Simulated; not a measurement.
## V_O (site 1) in AlPO4 (P3_121), charge 0

Wanted: the geometry of V_O (site 1) at charge 0 in AlPO4 (P3_121), and the states that it brings. We take a cell of 72 host atoms with 1 O taken out.

Method: plane-wave PAW DFT, PBEsol; relaxation and single points of a defect supercell.

## Step 1: The structure

The cell holds 71 atoms: 12 Al, 12 P and 47 O. Cell: a = 9.958 Å, b = 9.958 Å, c = 11.022 Å, α = 90.0°, β = 90.0°, γ = 120.0°. It derives from AlPO4 (space group P3_121). Nearest the centre at fractional (0.293, 0.421, 0.450): P6 at 1.54 Å, Al18 at 1.75 Å, O9 at 2.48 Å, O12 at 2.50 Å, O17 at 2.53 Å, O30 at 2.81 Å, O15 at 2.85 Å, O28 at 2.90 Å.

The host's dielectric constants go in as inputs: (2.41, 2.41, 2.45) for the electrons alone, 4.71 with the ions, from a response run on this crystal (DFPT, PBEsol) at that run's own cell.

The cell's shortest repeat is 10.0 Å.

## Step 2: Geometry, PBEsol

Each atom starts 0.05 Å or so off its site in a random direction. Forces are taken at one point at (¼, ¼, ¼).

The input, q0.relax/input.yaml:

```yaml
crystal:
  lattice:
    - [9.957685, 6.0e-08, 0.0]
    - [-4.97884255, 8.62360814, 0.0]
    - [0.0, 0.0, 11.02217119]
  atoms:
    - { symbol: Al, position: [0.23358586, 0.0, 0.33333333] }
    - { symbol: Al, position: [0.0, 0.23358586, 0.66666667] }
    - { symbol: Al, position: [0.26641414, 0.26641414, 0.0] }
    - { symbol: P, position: [0.23366027, 0.0, 0.83333333] }
    - { symbol: P, position: [0.0, 0.23366027, 0.16666667] }
    - { symbol: P, position: [0.26633973, 0.26633973, 0.5] }
    - { symbol: O, position: [0.12864731, 0.20722959, 0.11620082] }
    - { symbol: O, position: [0.07858228, 0.37135269, 0.78286749] }
    - { symbol: O, position: [0.42141772, 0.29277041, 0.55046584] }
    - { symbol: O, position: [0.37135269, 0.07858228, 0.21713251] }
    - { symbol: O, position: [0.20722959, 0.12864731, 0.88379918] }
    - { symbol: O, position: [0.20768201, 0.14553231, 0.3975139] }
    - { symbol: O, position: [0.35446769, 0.0621497, 0.73084723] }
    - { symbol: O, position: [0.4378503, 0.29231799, 0.06418056] }
    - { symbol: O, position: [0.0621497, 0.35446769, 0.26915277] }
    - { symbol: O, position: [0.29231799, 0.4378503, 0.93581944] }
    - { symbol: O, position: [0.14553231, 0.20768201, 0.6024861] }
    - { symbol: Al, position: [0.23358586, 0.5, 0.33333333] }
    - { symbol: Al, position: [0.0, 0.73358586, 0.66666667] }
    - { symbol: Al, position: [0.26641414, 0.76641414, 0.0] }
    - { symbol: P, position: [0.23366027, 0.5, 0.83333333] }
    - { symbol: P, position: [0.0, 0.73366027, 0.16666667] }
    - { symbol: P, position: [0.26633973, 0.76633973, 0.5] }
    - { symbol: O, position: [0.12864731, 0.70722959, 0.11620082] }
    - { symbol: O, position: [0.29277041, 0.92141772, 0.44953416] }
    - { symbol: O, position: [0.07858228, 0.87135269, 0.78286749] }
    - { symbol: O, position: [0.42141772, 0.79277041, 0.55046584] }
    - { symbol: O, position: [0.37135269, 0.57858228, 0.21713251] }
    - { symbol: O, position: [0.20722959, 0.62864731, 0.88379918] }
    - { symbol: O, position: [0.20768201, 0.64553231, 0.3975139] }
    - { symbol: O, position: [0.35446769, 0.5621497, 0.73084723] }
    - { symbol: O, position: [0.4378503, 0.79231799, 0.06418056] }
    - { symbol: O, position: [0.0621497, 0.85446769, 0.26915277] }
    - { symbol: O, position: [0.29231799, 0.9378503, 0.93581944] }
    - { symbol: O, position: [0.14553231, 0.70768201, 0.6024861] }
    - { symbol: Al, position: [0.73358586, 0.0, 0.33333333] }
    - { symbol: Al, position: [0.5, 0.23358586, 0.66666667] }
    - { symbol: Al, position: [0.76641414, 0.26641414, 0.0] }
    - { symbol: P, position: [0.73366027, 0.0, 0.83333333] }
    - { symbol: P, position: [0.5, 0.23366027, 0.16666667] }
    - { symbol: P, position: [0.76633973, 0.26633973, 0.5] }
    - { symbol: O, position: [0.62864731, 0.20722959, 0.11620082] }
    - { symbol: O, position: [0.79277041, 0.42141772, 0.44953416] }
    - { symbol: O, position: [0.57858228, 0.37135269, 0.78286749] }
    - { symbol: O, position: [0.92141772, 0.29277041, 0.55046584] }
    - { symbol: O, position: [0.87135269, 0.07858228, 0.21713251] }
    - { symbol: O, position: [0.70722959, 0.12864731, 0.88379918] }
    - { symbol: O, position: [0.70768201, 0.14553231, 0.3975139] }
    - { symbol: O, position: [0.85446769, 0.0621497, 0.73084723] }
    - { symbol: O, position: [0.9378503, 0.29231799, 0.06418056] }
    - { symbol: O, position: [0.5621497, 0.35446769, 0.26915277] }
    - { symbol: O, position: [0.79231799, 0.4378503, 0.93581944] }
    - { symbol: O, position: [0.64553231, 0.20768201, 0.6024861] }
    - { symbol: Al, position: [0.73358586, 0.5, 0.33333333] }
    - { symbol: Al, position: [0.5, 0.73358586, 0.66666667] }
    - { symbol: Al, position: [0.76641414, 0.76641414, 0.0] }
    - { symbol: P, position: [0.73366027, 0.5, 0.83333333] }
    - { symbol: P, position: [0.5, 0.73366027, 0.16666667] }
    - { symbol: P, position: [0.76633973, 0.76633973, 0.5] }
    - { symbol: O, position: [0.62864731, 0.70722959, 0.11620082] }
    - { symbol: O, position: [0.79277041, 0.92141772, 0.44953416] }
    - { symbol: O, position: [0.57858228, 0.87135269, 0.78286749] }
    - { symbol: O, position: [0.92141772, 0.79277041, 0.55046584] }
    - { symbol: O, position: [0.87135269, 0.57858228, 0.21713251] }
    - { symbol: O, position: [0.70722959, 0.62864731, 0.88379918] }
    - { symbol: O, position: [0.70768201, 0.64553231, 0.3975139] }
    - { symbol: O, position: [0.85446769, 0.5621497, 0.73084723] }
    - { symbol: O, position: [0.9378503, 0.79231799, 0.06418056] }
    - { symbol: O, position: [0.5621497, 0.85446769, 0.26915277] }
    - { symbol: O, position: [0.79231799, 0.9378503, 0.93581944] }
    - { symbol: O, position: [0.64553231, 0.70768201, 0.6024861] }
  host:
    repeats: [2, 2, 1]
    atoms:
      - { symbol: Al, position: [0.46717172, 0.0, 0.33333333] }
      - { symbol: Al, position: [0.0, 0.46717172, 0.66666667] }
      # ... 16 more atoms of the perfect host
basis:
  ecutwfc: 420
  xc_grid: 2
hamiltonian:
  xc: pbesol
kpoints:
  mp_grid: { grid: [1, 1, 1], shift: [0.25, 0.25, 0.25] }
scf:
  occupations: { method: fixed }
  max_iter: 100
output:
  forces: true
  charged_corrections:
    epsilon: [2.41, 2.41, 2.45]
    static_epsilon: 4.71
    defect_position: [0.29277, 0.421418, 0.449534]
relax:
  f_tol: 0.02
  max_steps: 80
  random_displacement: { amplitude: 0.05, seed: 1054 }
checkpoint:
  write: "../q0.relax.run"
  compress: false
  write_wavefunctions: true
  write_every: 100000
```

Run with:

```console
$ dft run input.yaml --threads 4 --pin off --max-ram 7536MiB --backend cpu --events-out ev --progress --plain --runs-dir out
```

Numbers of over 12 decimals in the logs are rounded to 6 here.

Output:

```text
[... repeated set-up lines and file paths are left out, and long positions are rounded to six places ...]
Engine: dft, aarch64-unknown-linux-gnu
Pseudopotentials: kind: paw
Pseudopotential: Al, paw, valence charge 3, recommended cutoff 420 eV (normal), Al.paw
Pseudopotential: P, paw, valence charge 5, recommended cutoff 420 eV (normal), P.paw
Pseudopotential: O, paw, valence charge 6, recommended cutoff 420 eV (normal), O.paw
Functional definition: PBEsol
  exchange = pbesol_x
  correlation = pbesol_c
Crystal: 71 atoms, lattice volume = 946.487 Å³
Basis set: ecut = 420 eV, 18493 PW (Γ), exchange–correlation on 144×144×150 points (8 copies of the dense FFT grid, shifted against one another)
Bands: 260, of which v1, the nominal top of the filled ones, is band 189 counted from 1 (188 counted from 0)
Symmetry: 1 space group operations
k-points: 1
Non-local potential: Al, projectors of the file, l = 0: 2, l = 1: 2, l = 2: 1
Non-local potential: P, projectors of the file, l = 0: 2, l = 1: 2, l = 2: 2
Non-local potential: O, projectors of the file, l = 0: 2, l = 1: 2, l = 2: 1
PAW form: soft (Blöchl's): semilocal exchange-correlation on the pseudo side does not see the compensation charge
PAW frozen core: Al, regenerated for the run's functional, and the local potential with it (the file was generated under x = pbe(κ = 0.804, μ = 0.219515), c = pbe(β = 0.066725))
PAW frozen core: P, regenerated for the run's functional, and the local potential with it (the file was generated under x = pbe(κ = 0.804, μ = 0.219515), c = pbe(β = 0.066725))
PAW frozen core: O, regenerated for the run's functional, and the local potential with it (the file was generated under x = pbe(κ = 0.804, μ = 0.219515), c = pbe(β = 0.066725))
PAW one-centre angular grid: Al, 110 points (default); XC on 64 Gauss nodes
PAW one-centre angular grid: P, 110 points (default); XC on 64 Gauss nodes
PAW one-centre angular grid: O, 110 points (default); XC on 64 Gauss nodes
Initial density: superposition of atomic densities (neutral atoms: chi_scale 0, normalization atom), corrected by the library's trained network
Initial wavefunctions: pseudopotential atomic-orbital guess
Functional: x = pbesol(κ = 0.804, μ = 0.123457), c = pbesol(β = 0.046)
SCF iter   1: F=—  HF=-41599.223141 eV  |F-HF|=—  |Δ(HF+E_count)|=         —  Δρ=1.12e-2  dr2=9.35e-1  ethr=1.77e-3  ⟨swp⟩=6.0  Hψ=957  notcnv=0  defer=69
preconditioner: auto → Resta (q_TF=auto, 2.341 Å⁻¹)  ε∞=3.0  [insulator: Δε(μ)=3.948 eV  Ē_g=16.482 eV  n_scr=212 (ndim 8)  ℏωp=23.5 eV  f_vac=0.128  ε∞_Penn≈3.0]
SCF iter   2: F=—  HF=-41598.969157 eV  |F-HF|=—  |Δ(HF+E_count)|=   2.54e-1  Δρ=1.74e-3  dr2=2.33e-2  ethr=2.47e-4  ⟨swp⟩=3.0  Hψ=414  notcnv=0  defer=69
SCF iter   3: F=—  HF=-41598.970439 eV  |F-HF|=—  |Δ(HF+E_count)|=   1.28e-3  Δρ=7.89e-4  dr2=7.25e-3  ethr=6.17e-6  ⟨swp⟩=3.0  Hψ=333  notcnv=0  defer=69
SCF iter   4: F=—  HF=-41598.970794 eV  |F-HF|=—  |Δ(HF+E_count)|=   3.55e-4  Δρ=4.75e-4  dr2=2.21e-3  ethr=1.92e-6  ⟨swp⟩=2.0  Hψ=407  notcnv=0  defer=69
SCF iter   5: F=—  HF=-41598.970720 eV  |F-HF|=—  |Δ(HF+E_count)|=   7.42e-5  Δρ=1.06e-4  dr2=1.57e-4  ethr=5.85e-7  ⟨swp⟩=3.0  Hψ=379  notcnv=0  defer=69
SCF iter   6: F=—  HF=-41598.970785 eV  |F-HF|=—  |Δ(HF+E_count)|=   6.55e-5  Δρ=3.32e-5  dr2=1.39e-5  ethr=4.15e-8  ⟨swp⟩=3.0  Hψ=329  notcnv=0  defer=69
SCF iter   7: F=-41598.970802 eV  HF=-41598.970803 eV  |F-HF|=1.14e-6  |Δ(HF+E_count)|=   1.79e-5  Δρ=2.11e-5  dr2=3.45e-6  ethr=2.65e-9  ⟨swp⟩=6.0  Hψ=785  notcnv=0
SCF 1 converged in 7 iterations: F = -41598.970802 eV  dr2 = 3.45e-6
  greatest PAW one-centre occupation: 0.870 electrons in one spin orbital (limit 2), on the O atom at site 43 (counted from 0), in its partial waves of l = 0
relax step   1: F+E_penalty+E_count = -41598.97080223 eV  Δ(F+E_penalty+E_count) = +0.000e0 eV  max|allowed force component| = 5.763e0 eV/Å  Δτ_max = 0.0000 Å  (7 SCF iters, dr2 threshold 1.00e-5 eV, accepted)
[... the SCF cycles and remarks between the steps are left out from here to the last step ...]
relax step   2: F+E_penalty+E_count = -41601.20221542 eV  Δ(F+E_penalty+E_count) = -2.231e0 eV  max|allowed force component| = 3.551e0 eV/Å  Δτ_max = 0.1705 Å  (7 SCF iters, dr2 threshold 1.00e-4 eV, accepted)
relax step   3: F+E_penalty+E_count = -41602.50102500 eV  Δ(F+E_penalty+E_count) = -1.299e0 eV  max|allowed force component| = 1.007e0 eV/Å  Δτ_max = 0.1923 Å  (7 SCF iters, dr2 threshold 1.00e-4 eV, accepted)
relax step   4: F+E_penalty+E_count = -41602.60876414 eV  Δ(F+E_penalty+E_count) = -1.077e-1 eV  max|allowed force component| = 2.875e-1 eV/Å  Δτ_max = 0.0461 Å  (5 SCF iters, dr2 threshold 8.16e-5 eV, accepted)
relax step   5: F+E_penalty+E_count = -41602.72090592 eV  Δ(F+E_penalty+E_count) = -1.121e-1 eV  max|allowed force component| = 3.580e-1 eV/Å  Δτ_max = 0.2000 Å  (7 SCF iters, dr2 threshold 6.65e-6 eV, accepted)
relax step   6: F+E_penalty+E_count = -41602.73858949 eV  Δ(F+E_penalty+E_count) = -1.768e-2 eV  max|allowed force component| = 1.635e-1 eV/Å  Δτ_max = 0.0773 Å  (6 SCF iters, dr2 threshold 1.04e-5 eV, accepted)
relax step   7: F+E_penalty+E_count = -41602.74150706 eV  Δ(F+E_penalty+E_count) = -2.918e-3 eV  max|allowed force component| = 5.606e-2 eV/Å  Δτ_max = 0.0260 Å  (5 SCF iters, dr2 threshold 5.57e-6 eV, accepted)
SCF iter   1: F=—  HF=-41602.743662 eV  |F-HF|=—  |Δ(HF+E_count)|=         —  Δρ=5.79e-4  dr2=1.85e-3  ethr=5.46e-6  ⟨swp⟩=6.0  Hψ=521  notcnv=0  defer=69
SCF iter   2: F=—  HF=-41602.743248 eV  |F-HF|=—  |Δ(HF+E_count)|=   4.15e-4  Δρ=3.10e-4  dr2=5.34e-4  ethr=4.89e-7  ⟨swp⟩=2.0  Hψ=269  notcnv=0  defer=69
SCF iter   3: F=—  HF=-41602.743145 eV  |F-HF|=—  |Δ(HF+E_count)|=   1.03e-4  Δρ=8.67e-5  dr2=4.93e-5  ethr=1.41e-7  ⟨swp⟩=3.0  Hψ=372  notcnv=0  defer=69
SCF iter   4: F=—  HF=-41602.741933 eV  |F-HF|=—  |Δ(HF+E_count)|=   1.21e-3  Δρ=2.31e-5  dr2=3.49e-6  ethr=1.31e-8  ⟨swp⟩=2.0  Hψ=371  notcnv=0  defer=69
SCF iter   5: F=—  HF=-41602.741934 eV  |F-HF|=—  |Δ(HF+E_count)|=   1.13e-6  Δρ=6.05e-6  dr2=3.64e-7  ethr=9.22e-10  ⟨swp⟩=3.0  Hψ=338  notcnv=0  defer=69
SCF iter   6: F=-41602.741934 eV  HF=-41602.741934 eV  |F-HF|=1.39e-9  |Δ(HF+E_count)|=   1.26e-7  Δρ=2.92e-6  dr2=7.02e-8  ethr=2.65e-11  ⟨swp⟩=6.0  Hψ=827  notcnv=0
SCF 8 converged in 6 iterations: F = -41602.741934 eV  dr2 = 7.02e-8
relax step   8: F+E_penalty+E_count = -41602.74193397 eV  Δ(F+E_penalty+E_count) = -4.269e-4 eV  max|allowed force component| = 1.416e-2 eV/Å  Δτ_max = 0.0081 Å  (6 SCF iters, accepted)
NSCF: frozen V_eff on 1 k-points
the band table was solved once a step of the walk had ended and its energy, with any forces and stress, was formed, with the checks that follow a solve (1422 applications of the Hamiltonian). They found nothing against the state; [...]
SCF converged after 6 iterations
Free energy (F): -41602.741934 eV
Harris-Foulkes:  -41602.741934 eV  (|F-HF|=1.39e-9)
Internal energy: -41602.741934 eV  (E = F + TS)
E sigma→0 (E₀):  -41602.741934 eV
Fermi energy:    2.419524 eV
--- Per-component energies (eV) ---
  E_band       = -1866.336657
  E_kinetic    = 9590.414325
  E_local      = -24700.872500  (includes V_loc(G=0)·N_el)
  E_nonlocal   = 2763.602985
  E_hartree    = 8925.902164
  E_xc         = -4658.080216
  E_vxc        = -5508.110233  (∫ρ·V_xc dr)
  E_paw        = -19308.770432  (= ΣΔE_a)
  E_vpaw       = -1863.288004  (= ΣTr[D̂ρ^β])
  E_aug_tail   = 0.118812  (compensation charges beyond the density's cutoff)
  E_ewald      = -14217.498424
  E_core_change = 2.441353  (= ΣΔE_core)
  E_smearing   = -0.000000  (= −TS)
  E_closure    = 0.000000  (closes the sum)
  Σ components = -41602.741934   (vs F -41602.741934, Δ=0.00e0)
--- Forces (eV/Å), atoms counted from 1 ---
  atom   1  Al     0.00195215    -0.00414420    -0.00047024
  atom   2  Al    -0.00764469    -0.00156813     0.00901523
  [... 3 atoms left out ...]
  atom   6  P      0.01415709    -0.00941355     0.00764360
  [... 2 atoms left out ...]
  atom   9  O     -0.00569158     0.00128321    -0.00545947
  [... 2 atoms left out ...]
  atom  12  O     -0.00501718     0.00726338    -0.00100874
  [... 2 atoms left out ...]
  atom  15  O      0.00178929     0.00146603     0.00277709
  [... 1 atom left out ...]
  atom  17  O      0.00384567     0.00438813    -0.00904136
  atom  18  Al    -0.00873806    -0.00020166    -0.00472462
  [... 9 atoms left out ...]
  atom  28  O     -0.00080675    -0.00255973     0.00227589
  [... 1 atom left out ...]
  atom  30  O      0.00359852    -0.00454318    -0.00115731
  atom  31  O      0.00036882     0.00062235    -0.00318329
  [... 13 atoms left out ...]
  atom  45  O     -0.00018421    -0.00023784    -0.00286892
  [... 26 atoms left out ...]
  max |Σ_I F_I| component: 5.22e-5 eV/Å
--- Band table (eV) ---
  k-point 0: bands = ["-18.1608", "-18.1036", "-18.0886", "-18.0661", [... 252 left out ...] "13.2559", "13.3472", "13.3677", "13.4384"]
--- Relaxed structure (8 steps of the walk, 8 accepted, 0 SCFs on fresh bases) ---
  F+E_penalty+E_count = -41602.74193397 eV   max|allowed force component| = 1.416e-2 eV/Å
  atoms:
    - { symbol: Al, position: [0.234324, -0.009158, 0.330225] }
    - { symbol: Al, position: [-0.002775, 0.238913, 0.663162] }
    [... 3 atoms left out ...]
    - { symbol: P, position: [0.265296, 0.282016, 0.481460] }
    [... 2 atoms left out ...]
    - { symbol: O, position: [0.420592, 0.323719, 0.546856] }
    [... 2 atoms left out ...]
    - { symbol: O, position: [0.217235, 0.137323, 0.400285] }
    [... 2 atoms left out ...]
    - { symbol: O, position: [0.068936, 0.346312, 0.276672] }
    [... 1 atom left out ...]
    - { symbol: O, position: [0.140910, 0.227026, 0.583672] }
    - { symbol: Al, position: [0.247014, 0.470647, 0.346584] }
    [... 9 atoms left out ...]
    - { symbol: O, position: [0.381441, 0.566620, 0.229119] }
    [... 1 atom left out ...]
    - { symbol: O, position: [0.226827, 0.610372, 0.425777] }
    - { symbol: O, position: [0.359585, 0.565370, 0.732770] }
    [... 13 atoms left out ...]
    - { symbol: O, position: [0.905857, 0.295599, 0.557343] }
    [... 26 atoms left out ...]
```

Elapsed: 62 s, on 4 threads of Arm Neoverse V2, shared host; peak memory 1.6 GiB.

The steps of the relaxation:

| step | energy less that of the first step (eV) | largest force component (eV/Å) |
| --- | --- | --- |
| 1 | 0.0000 | 5.7627 |
| 2 | -2.2314 | 3.5512 |
| 3 | -3.5302 | 1.0073 |
| 4 | -3.6380 | 0.2875 |
| 5 | -3.7501 | 0.3580 |
| 6 | -3.7678 | 0.1635 |
| 7 | -3.7707 | 0.0561 |
| 8 | -3.7711 | 0.0142 |

The atoms that moved most (Å, from the sites as typed, ahead of the random displacement, the mean shift of all atoms taken out):

| atom | dx | dy | dz | length |
| --- | --- | --- | --- | --- |
| O30 | 0.369 | -0.306 | 0.314 | 0.573 |
| Al18 | 0.283 | -0.256 | 0.149 | 0.410 |
| O25 | 0.102 | -0.282 | -0.213 | 0.367 |
| O9 | -0.159 | 0.264 | -0.037 | 0.311 |
| O17 | -0.139 | 0.164 | -0.205 | 0.297 |
| P6 | -0.085 | 0.133 | -0.202 | 0.256 |
| O53 | -0.207 | 0.033 | -0.111 | 0.237 |
| O28 | 0.163 | -0.106 | 0.135 | 0.237 |

The largest force component ends at 0.0142 eV/Å, within the tolerance of 0.02 eV/Å. The energy fell by 3.77 eV, counted from the randomly displaced start.

Neighbours of the ideal centre at the end:

| atom | distance (Å) |
| --- | --- |
| P6 | 1.321 |
| Al18 | 1.400 |
| O9 | 2.226 |
| O30 | 2.297 |
| O17 | 2.301 |
| O12 | 2.595 |
| O15 | 2.737 |
| O28 | 2.738 |

[end of part 1 of 2]

[Logs are printed without paths, hosts, clocks, repeated set-up lines and the standing remarks that a program may print on its own settings, such as how far it seeks lower states.]

[Hosts, paths, dates, database ids (printed as entryN), source tags and the programs' standing remarks are cut or masked in the printed files.]

[A defect's name tells the site on which it was built; relaxed atoms can leave that site.]

[For some hosts the program warned that the k-mesh of the response run may be too coarse for force constants and the static dielectric constant; such warnings are not shown here.]
